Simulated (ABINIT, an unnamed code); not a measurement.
**HgO (P3_221): G0W0 with ABINIT, start to end**

How does a plane-wave GW calculation on HgO (P3_221) run from the first input to the gap?

Calculated with ABINIT 10.8.3; PBEsol and many-body steps on it, plane waves.

Most raw output is cut from this account.

**1. Starting point**

It takes space group P3_221 (No. 154, trigonal). Conventional cell: a = 3.747 Å, b = 3.747 Å, c = 8.899 Å, α = 90.00°, β = 90.00°, γ = 120.00°. Hg has 2 O at 2.07 Å nearest. Nearest to O lie 2 Hg at 2.07 Å. Farther neighbours and most contacts between anions are not listed.

The cell and positions are those that the Materials Project relaxed with its own functionals (PBE, PBE+U or r2SCAN), kept fixed. Spin-orbit coupling is left out unless a step names it.

**2. Ground state**

This step: ABINIT 10.8.3; DFT, PBEsol, plane waves, norm-conserving pseudopotentials.

The ground-state density comes first.

The input, run.abi:

```
acell 3*1.0 Angstrom
rprim 
  3.747305833896 0.000000000026 0.000000000000
  -1.873652916970 3.245262047891 0.000000000000
  0.000000000000 0.000000000000 8.899035000000
ntypat 2
znucl 80 8
natom 6
typat 1 1 1 2 2 2
xred 
  0.765327000000 0.765327000000 -0.000000000000
  0.234673000000 0.000000000000 0.666666666667
  0.000000000000 0.234673000000 0.333333333333
  0.444925000000 0.444925000000 0.500000000000
  0.555075000000 0.000000000000 0.166666666667
  0.000000000000 0.555075000000 0.833333333333
pp_dirpath "pseudos"
pseudos "Hg.upf, O.upf"
ecut 36
ngkpt 6 6 4
nshiftk 1
shiftk 0 0 0
kptopt 1
chksymbreak 0
nband 46
occopt 1
tolvrs 1e-10
nstep 60
prtwf 0
optforces 0
optstress 0
indata_prefix "in"
outdata_prefix "out"
tmpdata_prefix "tmp"
```

Started as:

```
$ OMP_NUM_THREADS=1 mpirun -n 8 abinit run.abi > log
```

It took 64 s on 8 MPI ranks of AMD EPYC 7R43, shared host; peak memory 0.94 GiB.

This step gave:

| Property | Result |
| --- | --- |
| total energy | -14937.3554 eV |
| gap | 1.220 eV |
| k of the valence top | 0.1667, 0, 0.5 |
| k of the conduction bottom | 0, 0, 0 |
| least direct gap | 1.321 eV |

The gap is indirect, with the least direct gap 0.10 eV higher.

**3. Bands along the symmetry lines**

Levels along a band path, at the cheap level, show where the edges lie and whether the meshes to come will hold them.

The input, run.abi:

```
acell 3*1.0 Angstrom
rprim 
  3.747305833896 0.000000000026 0.000000000000
  -1.873652916970 3.245262047891 0.000000000000
  0.000000000000 0.000000000000 8.899035000000
ntypat 2
znucl 80 8
natom 6
typat 1 1 1 2 2 2
xred 
  0.765327000000 0.765327000000 -0.000000000000
  0.234673000000 0.000000000000 0.666666666667
  0.000000000000 0.234673000000 0.333333333333
  0.444925000000 0.444925000000 0.500000000000
  0.555075000000 0.000000000000 0.166666666667
  0.000000000000 0.555075000000 0.833333333333
pp_dirpath "pseudos"
pseudos "Hg.upf, O.upf"
ecut 36
iscf -2
irdden 1
kptopt 0
nkpt 75
kpt 
  0.00000000 0.00000000 0.00000000
  0.06250000 0.00000000 0.00000000
  0.12500000 0.00000000 0.00000000
  0.18750000 0.00000000 0.00000000
  0.25000000 0.00000000 0.00000000
  0.31250000 0.00000000 0.00000000
  0.37500000 0.00000000 0.00000000
  0.43750000 0.00000000 0.00000000
  0.50000000 0.00000000 0.00000000
  0.47916667 0.04166667 0.00000000
  0.45833333 0.08333333 0.00000000
  0.43750000 0.12500000 0.00000000
  0.41666666 0.16666666 0.00000000
  0.39583333 0.20833333 0.00000000
  0.37500000 0.25000000 0.00000000
  0.35416666 0.29166666 0.00000000
  0.33333333 0.33333333 0.00000000
  0.29166666 0.29166666 0.00000000
  0.25000000 0.25000000 0.00000000
  0.20833333 0.20833333 0.00000000
  0.16666666 0.16666666 0.00000000
  0.12500000 0.12500000 0.00000000
  0.08333333 0.08333333 0.00000000
  0.04166667 0.04166667 0.00000000
  0.00000000 0.00000000 0.00000000
  0.00000000 0.00000000 0.06250000
  0.00000000 0.00000000 0.12500000
  0.00000000 0.00000000 0.18750000
  0.00000000 0.00000000 0.25000000
  0.00000000 0.00000000 0.31250000
  0.00000000 0.00000000 0.37500000
  0.00000000 0.00000000 0.43750000
  0.00000000 0.00000000 0.50000000
  0.06250000 0.00000000 0.50000000
  0.12500000 0.00000000 0.50000000
  0.18750000 0.00000000 0.50000000
  0.25000000 0.00000000 0.50000000
  0.31250000 0.00000000 0.50000000
  0.37500000 0.00000000 0.50000000
  0.43750000 0.00000000 0.50000000
  0.50000000 0.00000000 0.50000000
  0.47916667 0.04166667 0.50000000
  0.45833333 0.08333333 0.50000000
  0.43750000 0.12500000 0.50000000
  0.41666666 0.16666666 0.50000000
  0.39583333 0.20833333 0.50000000
  0.37500000 0.25000000 0.50000000
  0.35416666 0.29166666 0.50000000
  0.33333333 0.33333333 0.50000000
  0.29166666 0.29166666 0.50000000
  0.25000000 0.25000000 0.50000000
  0.20833333 0.20833333 0.50000000
  0.16666666 0.16666666 0.50000000
  0.12500000 0.12500000 0.50000000
  0.08333333 0.08333333 0.50000000
  0.04166667 0.04166667 0.50000000
  0.00000000 0.00000000 0.50000000
  0.50000000 0.00000000 0.50000000
  0.50000000 0.00000000 0.43750000
  0.50000000 0.00000000 0.37500000
  0.50000000 0.00000000 0.31250000
  0.50000000 0.00000000 0.25000000
  0.50000000 0.00000000 0.18750000
  0.50000000 0.00000000 0.12500000
  0.50000000 0.00000000 0.06250000
  0.50000000 -0.00000000 0.00000000
  0.33333333 0.33333333 0.50000000
  0.33333333 0.33333333 0.43750000
  0.33333333 0.33333333 0.37500000
  0.33333333 0.33333333 0.31250000
  0.33333333 0.33333333 0.25000000
  0.33333333 0.33333333 0.18750000
  0.33333333 0.33333333 0.12500000
  0.33333333 0.33333333 0.06250000
  0.33333333 0.33333333 0.00000000
istwfk *1
nband 46
nbdbuf 2
tolwfr 1e-08
nstep 40
prtwf 0
prtvol 0
indata_prefix "in"
outdata_prefix "out"
tmpdata_prefix "tmp"
```

Elapsed: 83 s, on 8 MPI ranks; peak memory 1.1 GiB; 11 min of CPU time.

This step gave:

```
gap                        : 1.222 eV
k of the valence top       : 0.1875, 0, 0.5
k of the conduction bottom : 0, 0, 0
least direct gap           : 1.295 eV
```

The gap is 1.222 eV, +0.002 eV from the run before at this level.

Electronic bands along the path, in eV, zero at the top of the highest filled band:

| point | band 36 | band 37 | band 38 | band 39 | band 40 | band 41 | band 42 | band 43 |
| --- | --- | --- | --- | --- | --- | --- | --- | --- |
| Γ | -1.49 | -0.31 | -0.10 | -0.10 | 1.22 | 3.32 | 3.32 | 6.79 |
| halfway | -1.29 | -0.67 | -0.34 | -0.16 | 1.81 | 3.86 | 4.04 | 6.47 |
| M | -1.38 | -0.69 | -0.39 | -0.35 | 3.29 | 3.76 | 3.86 | 4.91 |
| halfway | -1.31 | -0.73 | -0.56 | -0.54 | 3.66 | 3.91 | 4.25 | 5.08 |
| K | -1.91 | -0.81 | -0.55 | -0.55 | 3.95 | 4.40 | 4.40 | 5.65 |
| halfway | -1.38 | -0.70 | -0.50 | -0.22 | 2.08 | 4.00 | 4.11 | 6.30 |
| Γ | -1.49 | -0.31 | -0.10 | -0.10 | 1.22 | 3.32 | 3.32 | 6.79 |
| halfway | -1.41 | -0.28 | -0.27 | -0.01 | 1.39 | 2.60 | 3.85 | 5.77 |
| A | -1.33 | -0.38 | -0.09 | -0.09 | 1.88 | 1.88 | 4.04 | 5.40 |
| halfway | -1.24 | -0.65 | -0.61 | -0.03 | 2.49 | 2.56 | 5.02 | 5.67 |
| L | -1.35 | -0.98 | -0.53 | -0.28 | 2.95 | 3.98 | 3.99 | 4.89 |
| halfway | -1.53 | -1.09 | -0.64 | -0.33 | 3.34 | 4.06 | 4.55 | 4.84 |
| H | -1.69 | -1.13 | -1.13 | -0.23 | 4.09 | 4.09 | 4.64 | 5.52 |
| halfway | -1.25 | -0.74 | -0.62 | -0.18 | 2.61 | 2.86 | 4.95 | 6.07 |
| A | -1.33 | -0.38 | -0.09 | -0.09 | 1.88 | 1.88 | 4.04 | 5.40 |
| jump to L | -1.35 | -0.98 | -0.53 | -0.28 | 2.95 | 3.98 | 3.99 | 4.89 |
| halfway | -1.34 | -0.81 | -0.56 | -0.25 | 3.11 | 3.73 | 4.09 | 4.88 |
| M | -1.38 | -0.69 | -0.39 | -0.35 | 3.29 | 3.76 | 3.86 | 4.91 |
| jump to H | -1.69 | -1.13 | -1.13 | -0.23 | 4.09 | 4.09 | 4.64 | 5.52 |
| halfway | -1.76 | -0.93 | -0.93 | -0.31 | 3.99 | 4.23 | 4.57 | 5.54 |
| K | -1.91 | -0.81 | -0.55 | -0.55 | 3.95 | 4.40 | 4.40 | 5.65 |

**4. Empty states on the mesh, 3×3×2 mesh, 398 bands**

The sums over transitions need many empty states on a uniform mesh; this step solves for them.

The input, run.abi:

```
acell 3*1.0 Angstrom
rprim 
  3.747305833896 0.000000000026 0.000000000000
  -1.873652916970 3.245262047891 0.000000000000
  0.000000000000 0.000000000000 8.899035000000
ntypat 2
znucl 80 8
natom 6
typat 1 1 1 2 2 2
xred 
  0.765327000000 0.765327000000 -0.000000000000
  0.234673000000 0.000000000000 0.666666666667
  0.000000000000 0.234673000000 0.333333333333
  0.444925000000 0.444925000000 0.500000000000
  0.555075000000 0.000000000000 0.166666666667
  0.000000000000 0.555075000000 0.833333333333
pp_dirpath "pseudos"
pseudos "Hg.upf, O.upf"
ecut 36
ngkpt 3 3 2
nshiftk 1
shiftk 0 0 0
kptopt 1
chksymbreak 0
iscf -2
irdden 1
istwfk *1
nband 398
nbdbuf 36
tolwfr 1e-09
nstep 60
prtvol 0
indata_prefix "in"
outdata_prefix "out"
tmpdata_prefix "tmp"
```

Started as:

```
$ OMP_NUM_THREADS=1 mpirun -n 6 abinit run.abi > log
```

Run time: 5.4 min. Hardware: 6 MPI ranks; peak memory 0.83 GiB.

This step gave:

| Quantity | Value |
| --- | --- |
| gap | 1.315 eV |
| k of the valence top | 0, 0, 0.5 |
| k of the conduction bottom | 0, 0, 0 |
| least direct gap | 1.321 eV |
| k points computed | 6 |
| lowest point of the top converged band, above the valence top | 112.1841 eV |

On this mesh the gap is 1.315 eV. The earlier step found 1.220 eV, so this mesh misses an edge.

**5. Screening, 3×3×2 mesh, 362 bands, screening to 217.7 eV**

The RPA dielectric matrix is built and inverted for each q.

This step: RPA screening on PBEsol, plane waves, norm-conserving pseudopotentials.

run.abi, as its differences from that of step 4:

```diff
@@ -24,10 +24,11 @@
 chksymbreak 0
-iscf -2
-irdden 1
 istwfk *1
-nband 398
-nbdbuf 36
-tolwfr 1e-09
-nstep 60
-prtvol 0
+occopt 1
+irdwfk 1
+optdriver 3
+nband 362
+ecuteps 8
+inclvkb 2
+awtr 1
+symchi 1
 indata_prefix "in"
```

Started as:

```
$ OMP_NUM_THREADS=1 mpirun -n 8 abinit run.abi > log
```

The job ended after 5.3 min (8 MPI ranks; peak memory 4.4 GiB).

Numbers from this step:

- ε∞ with local fields, on this mesh, along the program's q direction: 5.184
- the same without local fields: 6.313
- plasma frequency: 31.52 eV
- plane waves in the screening matrix: 795

Local fields lower ε∞ by 18 %. On a Γ-centred mesh this coarse the value itself is usually too large, while a short band sum pulls it down.

**6. Self-energy, 3×3×2 mesh, 362 bands, screening to 217.7 eV**

The self-energy is evaluated for the states that the input lists, and the levels follow from it, in one-shot runs by the linearised quasiparticle equation.

This step: G0W0 on PBEsol, plane waves, norm-conserving pseudopotentials.

run.abi, as its differences from that of step 5:

```diff
@@ -27,8 +27,17 @@
 irdwfk 1
-optdriver 3
+optdriver 4
 nband 362
+gwcalctyp 0
+ecutsigx 36
+symsigma 1
+nkptgw 2
+kptgw 
+  0.0000000000 0.0000000000 0.5000000000
+  0.0000000000 0.0000000000 0.0000000000
+bdgw 
+  38 41
+  38 42
 ecuteps 8
-inclvkb 2
-awtr 1
-symchi 1
+irdscr 1
+ppmodel 1
 indata_prefix "in"
```

It took 92 s on 8 MPI ranks; peak memory 4.5 GiB.

Numbers from this step:

```
G0W0 gap on the points computed              : 2.365 eV
starting gap on the mesh                     : 1.315 eV
k of the valence top                         : 0, 0, 0
k of the conduction bottom                   : 0, 0, 0
Z at the valence top                         : 0.766
Z at the conduction bottom                   : 0.794
least direct G0W0 gap on the computed points : 2.365 eV
```

The gap on the mesh goes from 1.32 eV to 2.37 eV, a correction of +1.05 eV. The start differs from the 1.22 eV found before because the two sample other k points.

Limits: finite bands, cutoff and mesh; d shell near the gap, gap tends to lie low; no spin-orbit coupling; coarse k mesh. v1 is the top filled band, c1 the lowest empty one. Levels before and after the correction, in eV, zero at the valence-band top of each column:

|  | conduction bottom | valence top |
| --- | --- | --- |
| Kohn-Sham | 1.32 | 0.00 |
| G0W0 | 2.37 | 0.00 |

|  | level | energy (eV) |
| --- | --- | --- |
| Kohn-Sham | Γ v2-v1 | -0.005 |
| Kohn-Sham | Γ c1 | 1.315 |
| Kohn-Sham | Γ c2-c3 | 3.418 |
| G0W0 | Γ v2-v1 | 0.000 |
| G0W0 | Γ c1 | 2.365 |
| G0W0 | Γ c2-c3 | 4.517 |

**7. Where the time went**

Times are wall times on the hardware named with each run, good to a factor of about two.

| step | time | share | memory (GiB) |
| --- | --- | --- | --- |
| ground state | 64 s | 7 % | 0.94 |
| bands along the symmetry lines | 83 s | 9 % | 1.1 |
| empty states on the mesh | 5.4 min | 37 % | 0.83 |
| screening | 5.3 min | 36 % | 4.4 |
| self-energy | 92 s | 10 % | 4.5 |

**8. Outcome**

```yaml
pbesol_gap: 1.22 eV, indirect
g0w0_gap_on_the_mesh: 2.37 eV
g0w0_gap_over_the_zone_rigid_shift: 2.27 eV
gw_settings: 3×3×2 mesh, 362 bands, screening to 217.7 eV, Godby-Needs plasmon pole
known_limits: not at the basis limit; d shell near the gap, gap tends to lie low; no spin-orbit coupling; coarse k mesh
```

In words: G0W0 moves the gap on the mesh from 1.32 eV to 2.37 eV (+1.05 eV), with Z of 0.77 and 0.79 at the edges. The mesh misses the band edges by 0.10 eV in all; a rigid shift gives 2.27 eV for the zone. Local fields lower the RPA ε∞ on this mesh from 6.31 to 5.18; a Γ-centred mesh this coarse tends to raise both, most where the direct gap is narrow, while a short band sum lowers them. Only 2 of the mesh's irreducible points were corrected, so a valley elsewhere could overtake. Bands and cutoff are finite, so the gap is not at the basis limit. The miss can reach some tenths of an eV and take either sign; the mesh is an error of its own. In the G0W0 run levels were corrected at 2 k points alone, so a gap called «on the mesh» is the least over those, and an edge elsewhere would be missed. A denser mesh or path gives a starting gap of 1.22 eV: the GW mesh misses a band edge, so its gaps are not the fundamental one. The 3×3×2 mesh is coarse for this cell, which bears on the long-range parts of exchange and screening. A d shell, filled or nearly so, lies near the gap. One-shot GW converges very slowly in bands there, not always from below, and on a semilocal start the gap tends to come out low; starts rich in exact exchange can overshoot instead. The many-body steps are scalar-relativistic: spin-orbit coupling is not in them.

[Paths, hosts, dates, memory and timing lines, banners, echoed tables and standing remarks are left out of the program output.]

[Logs are printed without paths, hosts, clocks, repeated set-up lines and the standing remarks that a program may print on its own settings, such as how far it seeks lower states.]

[Runs of the session that timed out or met a known fault of the program may be left out.]

[Hosts, paths, dates, database ids (printed as entryN), source tags and the programs' standing remarks are cut or masked in the printed files.]

[G0W0 gaps are taken among the corrected bands and points alone; a level outside them can change the order at an edge.]

[Where the unnamed code stands beside ABINIT at settings called matched, ABINIT's density can come from a denser mesh and the files from another edition; pairs whose starting gaps differed by over 0.03 eV were left out, so agreement reads better than it is.]
